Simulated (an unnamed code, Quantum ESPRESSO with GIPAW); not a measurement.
**ZnF2: from the crystal structure to its NMR spectrum**

Wanted: NMR shieldings for each site of ZnF2.

Solid-state NMR of this phase has given these values. 19F isotropic shift -200.7 ppm, in “NMR parameters in alkali, alkaline earth and rare earth fluorides from first principle calculations” (2011; arXiv:1105.1645), quoting earlier work. Shifts are on the scales named with the reference lines below.

Calculated with Quantum ESPRESSO with GIPAW 8.0dev (patched build); DFT, PBE, plane-wave PAW (pslibrary 1.0.0 recipes), scalar-relativistic, GIPAW; a patched development version of the program.

### 1. The starting structure

It takes space group P4_2/mnm (No. 136, tetragonal). Conventional cell: a = 4.705 Å, b = 4.705 Å, c = 3.134 Å, α = 90.00°, β = 90.00°, γ = 90.00°. Zn has 6 F at 2.01 to 2.05 Å nearest. Nearest to F lie 3 Zn at 2.01 to 2.05 Å. Farther neighbours and most contacts between anions are not listed.

As a file:

```cif
data_structure
_symmetry_space_group_name_H-M 'P 1'
_symmetry_Int_Tables_number 1
_cell_length_a 4.7048
_cell_length_b 4.7048
_cell_length_c 3.1338
_cell_angle_alpha 90.000
_cell_angle_beta 90.000
_cell_angle_gamma 90.000
_cell_volume 69.37
loop_
_atom_site_label
_atom_site_type_symbol
_atom_site_fract_x
_atom_site_fract_y
_atom_site_fract_z
_atom_site_occupancy
Zn1 Zn 0.50000 0.50000 0.50000 1
Zn2 Zn 0.00000 0.00000 0.00000 1
F3 F 0.80240 0.19760 0.50000 1
F4 F 0.69760 0.69760 0.00000 1
F5 F 0.19760 0.80240 0.50000 1
F6 F 0.30240 0.30240 0.00000 1
```

The cell is an entry of the Crystallography Open Database.

### 2. The SCF step

The shielding is a linear response of the occupied states, which this run provides. It is converged far beyond what an energy needs, since the response uses the wavefunctions themselves. No empty states are asked for: the response is solved without them. The mesh has a spacing of 0.34 Å⁻¹ at most. The PAW files were made with ld1.x from the pslibrary 1.0.0 recipes, with GIPAW reconstruction switched on (the recipe of F slightly mended, as the packaged one fails to give a sound file).

scf.in

```
&control
  calculation = 'scf'
  prefix = 'x'
  outdir = './tmp/'
  pseudo_dir = './'
/
&system
  ibrav = 0
  nat = 6
  ntyp = 2
  ecutwfc = 55
  ecutrho = 330
  nbnd = 26
/
&electrons
  conv_thr = 1.0d-10
  mixing_beta = 0.7
  electron_maxstep = 100
/
ATOMIC_SPECIES
  Zn 65.380 Zn.pbe-dn-kjpaw_psl.1.0.0-gipaw.UPF
  F 18.998 F.pbe-n-kjpaw_psl.1.0.0-gipaw.UPF
CELL_PARAMETERS angstrom
  4.70480000 0.00000000 0.00000000
  0.00000000 4.70480000 0.00000000
  0.00000000 0.00000000 3.13380000
ATOMIC_POSITIONS crystal
  Zn 0.50000000 0.50000000 0.50000000
  Zn 0.00000000 0.00000000 0.00000000
  F 0.80240000 0.19760000 0.50000000
  F 0.69760000 0.69760000 0.00000000
  F 0.19760000 0.80240000 0.50000000
  F 0.30240000 0.30240000 0.00000000
K_POINTS automatic
  4 4 6 1 1 1
```

Launch:

```bash
mpirun -np 4 pw.x -nk 4 -in scf.in > scf.out
```

Log:

```text
using ibrav=0 with symmetry is DISCOURAGED, use correct ibrav instead

     bravais-lattice index     =            0
     lattice parameter (alat)  =       8.8908  a.u.
     unit-cell volume          =     468.1125 (a.u.)^3
     number of atoms/cell      =            6
     number of atomic types    =            2
     number of electrons       =        52.00
     number of Kohn-Sham states=           26
     kinetic-energy cutoff     =      55.0000  Ry
     charge density cutoff     =     330.0000  Ry
     scf convergence threshold =      1.0E-10
     mixing beta               =       0.7000
     number of iterations used =            8  plain     mixing
     Exchange-correlation= SLA-PW-PBX-PBC
                           (   1   4   3   4   0   0   0)
[...]
Zn               12.00    65.38000     Zn( 1.00)
     F                 7.00    18.99800     F ( 1.00)

     16 Sym. Ops., with inversion, found ( 8 have fractional translation)
[...]
number of k points=     9
[...]
Dense  grid:    47287 G-vectors     FFT dimensions: (  54,  54,  36)

     Smooth grid:    25659 G-vectors     FFT dimensions: (  48,  48,  30)

     Check: negative core charge=   -0.000002

     Initial potential from superposition of free atoms

     starting charge      51.9926, renormalised to      52.0000
     Starting wfcs are   34 randomized atomic wfcs

     Self-consistent Calculation

     iteration #  1     ecut=    55.00 Ry     beta= 0.70
     Davidson diagonalization with overlap
     ethr =  1.00E-02,  avg # of iterations =  2.0

     total energy              =    -725.02674602 Ry
     estimated scf accuracy    <       0.56575702 Ry

     iteration #  2     ecut=    55.00 Ry     beta= 0.70
     Davidson diagonalization with overlap
     ethr =  1.09E-03,  avg # of iterations =  3.9

     total energy              =    -725.21483516 Ry
     estimated scf accuracy    <       0.33535670 Ry

     iteration #  3     ecut=    55.00 Ry     beta= 0.70
     Davidson diagonalization with overlap
     ethr =  6.45E-04,  avg # of iterations =  2.0

     total energy              =    -725.27159372 Ry
     estimated scf accuracy    <       0.00460124 Ry

[...]
total energy              =    -725.27443219 Ry
[...]
iteration # 10     ecut=    55.00 Ry     beta= 0.70
     Davidson diagonalization with overlap
     ethr =  5.49E-11,  avg # of iterations =  2.0

     total energy              =    -725.27443219 Ry
     estimated scf accuracy    <          7.4E-10 Ry

     iteration # 11     ecut=    55.00 Ry     beta= 0.70
     Davidson diagonalization with overlap
     ethr =  1.42E-12,  avg # of iterations =  3.9

     End of self-consistent calculation
     [one-electron energies left out]

!    total energy              =    -725.27443219 Ry
     total all-electron energy =     -7983.719380 Ry
     estimated scf accuracy    <          8.8E-11 Ry

     The total energy is the sum of the following terms:
     one-electron contribution =    -229.74278151 Ry
     hartree contribution      =     166.37686692 Ry
     xc contribution           =    -133.18720735 Ry
     ewald contribution        =    -293.25649456 Ry
     one-center paw contrib.   =    -235.46481570 Ry

     convergence has been achieved in  11 iterations
[...]
JOB DONE.
```

Wall time 12 s (4 MPI ranks of Intel Xeon Platinum 8488C (Sapphire Rapids), shared host); peak memory 0.61 GiB; 49 s of CPU time.

It converged in 11 cycles to an estimated accuracy of 9e-11 Ry, on 9 irreducible k-points.

### 3. Magnetic response

A uniform field breaks periodicity, so gipaw.x applies it as a wave of small q and takes the limit. It solves for the first-order states, builds the induced current and gets the field at each nucleus by Biot–Savart; the PAW spheres add what the smooth waves miss near the nuclei. pawproj makes the reconstruction use the PAW data sets' own projectors.

nmr.in

```
&inputgipaw
  job = 'nmr'
  prefix = 'x'
  tmp_dir = './tmp/'
  restart_mode = 'from_scratch'
  verbosity = 'low'
  q_gipaw = 0.01
  spline_ps = .true.
  conv_threshold = 1.0d-14
  use_nmr_macroscopic_shape = .false.
  pawproj(1) = .true.
  pawproj(2) = .true.
/
```

Launch:

```bash
mpirun -np 4 gipaw.x -in nmr.in > nmr.out
```

Log:

```text
[banner, memory and clock lines left out]
[a note of our patched build left out]

     Parallelizing q-star over 1 images

     IMPORTANT: XC functional enforced from input :
     Exchange-correlation= PBE
                           (   1   4   3   4   0   0   0)
     Any further DFT definition will be discarded
     Please, verify this is what you really want

     Check: negative core charge=   -0.000002
[...]
alpha_pv=     43.5246 eV

     spline_ps is .false., expect some extrapolation errors

     q-space interpolation up to    66.00 Rydberg

     GIPAW job: nmr
     NMR macroscopic correction: no
[...]
Computing the magnetic susceptibility     isolve=0    ethr=  0.1000E-13
     Starting from scratch
     k-point #    1 of     9      pool #  1    cpu time:       1.3
[...]
End of magnetic susceptibility calculation

     f-sum rule (1st term):
           -34.0151          0.0000          0.0000
             0.0000        -34.0151          0.0000
             0.0000          0.0000        -34.0484

     f-sum rule (2nd term):
            -1.5156          0.0000          0.0000
             0.0000         -1.5156          0.0000
             0.0000          0.0000         -1.4814

     f-sum rule (should be   -35.5213):
           -35.5307          0.0000          0.0000
             0.0000        -35.5307          0.0000
             0.0000          0.0000        -35.5299

[... susceptibilities left out ...]
     Contributions to the NMR chemical shifts: -------------------------------

     Macroscopic shape contribution in ppm:                    0.00
             0.0000          0.0000          0.0000
             0.0000          0.0000          0.0000
             0.0000          0.0000          0.0000

     Core contribution in ppm:

     Atom  1  Zn  pos: (  0.500000  0.500000  0.333043)  core sigma:        2275.73
     Atom  2  Zn  pos: (  0.000000  0.000000  0.000000)  core sigma:        2275.73
     Atom  3  F   pos: (  0.802400  0.197600  0.333043)  core sigma:         306.42
     Atom  4  F   pos: (  0.697600  0.697600  0.000000)  core sigma:         306.42
     Atom  5  F   pos: (  0.197600  0.802400  0.333043)  core sigma:         306.42
     Atom  6  F   pos: (  0.302400  0.302400  0.000000)  core sigma:         306.42

     Bare contribution in ppm:

     Atom  1  Zn  pos: (  0.500000  0.500000  0.333043)  bare sigma:          37.92
[...]
Atom  2  Zn  pos: (  0.000000  0.000000  0.000000)  bare sigma:          37.92
[...]
Atom  3  F   pos: (  0.802400  0.197600  0.333043)  bare sigma:          98.15
[...]
Atom  4  F   pos: (  0.697600  0.697600  0.000000)  bare sigma:          98.15
[...]
Atom  5  F   pos: (  0.197600  0.802400  0.333043)  bare sigma:          98.15
[...]
Atom  6  F   pos: (  0.302400  0.302400  0.000000)  bare sigma:          98.15
[...]
Diamagnetic contribution in ppm:

     Atom  1  Zn  pos: (  0.500000  0.500000  0.333043)  dia sigma:         216.15
[...]
Atom  2  Zn  pos: (  0.000000  0.000000  0.000000)  dia sigma:         216.15
[...]
Atom  3  F   pos: (  0.802400  0.197600  0.333043)  dia sigma:          42.98
[...]
Atom  4  F   pos: (  0.697600  0.697600  0.000000)  dia sigma:          42.98
[...]
Atom  5  F   pos: (  0.197600  0.802400  0.333043)  dia sigma:          42.98
[...]
Atom  6  F   pos: (  0.302400  0.302400  0.000000)  dia sigma:          42.98
[...]
Paramagnetic contribution in ppm:

     Atom  1  Zn  pos: (  0.500000  0.500000  0.333043)  para sigma:         971.36
[...]
Atom  2  Zn  pos: (  0.000000  0.000000  0.000000)  para sigma:         971.36
[...]
Atom  3  F   pos: (  0.802400  0.197600  0.333043)  para sigma:         227.15
[...]
Atom  4  F   pos: (  0.697600  0.697600  0.000000)  para sigma:         227.15
[...]
Atom  5  F   pos: (  0.197600  0.802400  0.333043)  para sigma:         227.15
[...]
Atom  6  F   pos: (  0.302400  0.302400  0.000000)  para sigma:         227.15
[...]
Paramagnetic US occ-occ contribution in ppm:

     Atom  1  Zn  pos: (  0.500000  0.500000  0.333043)  para_oo sigma:          -7.50
[...]
Atom  2  Zn  pos: (  0.000000  0.000000  0.000000)  para_oo sigma:          -7.50
[...]
Atom  3  F   pos: (  0.802400  0.197600  0.333043)  para_oo sigma:          -2.14
[...]
Atom  4  F   pos: (  0.697600  0.697600  0.000000)  para_oo sigma:          -2.14
[...]
Atom  5  F   pos: (  0.197600  0.802400  0.333043)  para_oo sigma:          -2.14
[...]
Atom  6  F   pos: (  0.302400  0.302400  0.000000)  para_oo sigma:          -2.14
[...]
Paramagnetic US L_R Q_R contribution in ppm:

     Atom  1  Zn  pos: (  0.500000  0.500000  0.333043)  para_lq sigma:       -1667.97
[...]
Atom  2  Zn  pos: (  0.000000  0.000000  0.000000)  para_lq sigma:       -1667.97
[...]
Atom  3  F   pos: (  0.802400  0.197600  0.333043)  para_lq sigma:        -326.73
[...]
Atom  4  F   pos: (  0.697600  0.697600  0.000000)  para_lq sigma:        -326.73
[...]
Atom  5  F   pos: (  0.197600  0.802400  0.333043)  para_lq sigma:        -326.73
[...]
Atom  6  F   pos: (  0.302400  0.302400  0.000000)  para_lq sigma:        -326.73
[...]
Total NMR chemical shifts in ppm: ---------------------------------------
     (adopting the Simpson convention for anisotropy and asymmetry)-----------

     Atom  1  Zn  pos: (  0.500000  0.500000  0.333043)  Total sigma:        1825.69
          1804.5921        -18.9176          0.0000
           -18.9176       1804.5921          0.0000
             0.0000          0.0000       1867.8900

     Zn      1    anisotropy:     63.30    eta:    0.8966
[...]
Atom  2  Zn  pos: (  0.000000  0.000000  0.000000)  Total sigma:        1825.69
[... its tensor is left out ...]
     Atom  3  F   pos: (  0.802400  0.197600  0.333043)  Total sigma:         345.83
           344.3808        -27.7446          0.0000
           -27.7446        344.3808         -0.0000
             0.0000         -0.0000        348.7179

     F       3    anisotropy:    -43.79    eta:    0.8019
[...]
Atom  4  F   pos: (  0.697600  0.697600  0.000000)  Total sigma:         345.83
[... its tensor is left out ...]
     Atom  5  F   pos: (  0.197600  0.802400  0.333043)  Total sigma:         345.83
[... its tensor is left out ...]
     Atom  6  F   pos: (  0.302400  0.302400  0.000000)  Total sigma:         345.83
[... its tensor is left out ...]
```

Run time: 90 s. Hardware: 4 MPI ranks; peak memory 0.35 GiB.

The f-sum rule is met to 0.0094 of 35.5 (0.03 %). Converged shieldings require that this miss be small, but a small miss does not prove them.

From the symmetric part of each tensor, with principal values σ11 ≤ σ22 ≤ σ33: σ_iso is their mean, the span is σ33 − σ11 and the skew 3(σ_iso − σ22)/span. (gipaw.x prints an anisotropy in another convention.)

```tsv
site	atom no.	atoms in cell	σ_iso (ppm)	span (ppm)	skew
Zn	1	2	1826	82	0.08
F	3	4	345.8	55.5	-0.16
```

The macroscopic shape term is switched off. For a spherical sample the valence susceptibility of this run would add about 9 ppm to every site, a rough estimate, since the susceptibility converges slowly and lacks part of the PAW terms. Differences within the crystal don't depend on it, but shieldings of different compounds can't be compared to better than a few ppm without it.

In this run the largest span is that of Zn (site symmetry mmm), with principal values 1786, 1824 and 1868 ppm.

How the isotropic values are made up (ppm). The core part is that of the free atom's core; bare is the current of the smooth valence states; the last two are what the PAW spheres add to the diamagnetic and the paramagnetic current:

```tsv
site	core	bare	reconstruction, dia	reconstruction, para
Zn	2275.7	37.9	216.1	-704.1
F	306.4	98.1	43.0	-101.7
```

67Zn also has a quadrupolar coupling here. It is not given: on PAW files the efg job of this gipaw.x leaves out the augmentation charge of neighbouring atoms and can miss by tens of per cent.

### 4. Sites, surroundings and shifts

Spectra are read against a reference compound, and shifts rise as shieldings fall. A slope other than one corrects for the functional's tendency to overstate or understate differences of shielding.

Shifts follow from reference lines fitted to measured solids with this functional and these files. 19F: δ = (115.2 − σ) / 1.188, zero at CFCl3, fitted to 6 measured values, from BaF2, CdF2, KF, LiF, MgF2 and NaF, with a scatter of 6.4 ppm r.m.s. (this compound left out) (CaF2 fall off this line, as semilocal functionals put their cations' empty d or f shells too low, and are left out), on σ without the shape term. Kinds of site that fitted badly were split off after the misses were seen, so the scatter is that of the points kept.

Covalently bonded atoms count as neighbours within 1.18 times the sum of their radii. Otherwise a cation's neighbours lie within 1.2 times its shortest bond (1.3 for large cations, each anion's radius taken off where they differ), and an anion's are the cations that count it.

```tsv
site	atom no.	atoms in cell	surroundings	bonds (Å)	δ_iso (ppm)
Zn	1	2	ZnF6	2.01 to 2.05	-
F	3	4	bound to Zn3	2.01 to 2.05	-194.1
```

Simulated spectrum, 19F MAS at 60 kHz, 20 T (801.6 MHz), lines broadened by 2 ppm; rigid lattice, with dipolar and J couplings left out: a single narrow line at -194.1 ppm.

### 5. What the settings change

Each row names what was changed: another mesh tests the sampling of the zone; another functional shows how far the paramagnetic term hangs on the exchange-correlation form; another cutoff tests the basis.

Changes of σ_iso (ppm) against the run above (PBE, cutoffs 55 and 330 Ry, mesh 4×4×6, 6.8 min). Times are CPU times of pw.x and gipaw.x together, on 4 MPI ranks of Intel Xeon Platinum 8488C (Sapphire Rapids), shared host; on a shared host they are rough. A run is marked as doubtful where the f-sum miss passes 0.015 electrons, or that much for each three atoms in larger cells (with Tl, Pb, Hg, Bi or Sn a third of that, or a mesh spacing over 0.26 Å⁻¹), or where the susceptibility is unphysically large.

```tsv
run	CPU time	f-sum miss	Zn	F
mesh 5×5×7	16 min	0.0099	-0.1	-0.5
LDA	6.4 min	0.0089	-47.0	-15.8
cutoffs 40 and 320 Ry (marked)	4.1 min	0.057	-0.5	+0.1
mesh 3×3×4 (coarse on purpose)	4.5 min	0.018	+1.2	+5.1
Wu-Cohen	8.4 min	0.0090	-20.6	-6.5
cutoffs 70 and 420 Ry	8 min	0.0012	+0.4	-0.3
```

The largest move is -47.0 ppm, on Zn, from LDA.

### 6. Calculated and measured

```tsv
quantity	site	measured	calculated	difference
19F isotropic shift (ppm)	F	-200.7	-194.1	+6.6
```

### 7. Results

| Item | Value |
| --- | --- |
| 19F shift | -194.1 ppm |
| 67Zn shielding without shape term | 1826 ppm |

19F has one site (bound to Zn3), with isotropic shift -194.1 ppm. Verdict on the shifts: 19F good, missed by 6.7 ppm at most, 1.0 times the scatter of its line. Going to mesh 5×5×7 changes no isotropic shielding by more than 0.47 ppm, so the main run is converged in that respect. Going to cutoffs 70 and 420 Ry changes no isotropic shielding by more than 0.41 ppm, so the main run is converged in that respect. The cheaper run with mesh 3×3×4 takes about 65 % of the time and is off by 5.1 ppm on F. The largest change with the functional is 47.0 ppm in absolute shielding; part of that drops out once each functional has its own reference line. This build of gipaw.x prints that it is not audited and that its numbers are no references by themselves. It also reports spline_ps as false although the input sets it; why was not traced.

[Banner, clock, file and message-heading lines were taken out of the pw.x and gipaw.x logs.]

[Logs are printed without paths, hosts, clocks, repeated set-up lines and the standing remarks that a program may print on its own settings, such as how far it seeks lower states.]

[Hosts, paths, dates, database ids (printed as entryN), source tags and the programs' standing remarks are cut or masked in the printed files.]

[Where no reference line passes its bar on scatter, no shift is given, so a measured shift of this compound may stand uncompared.]
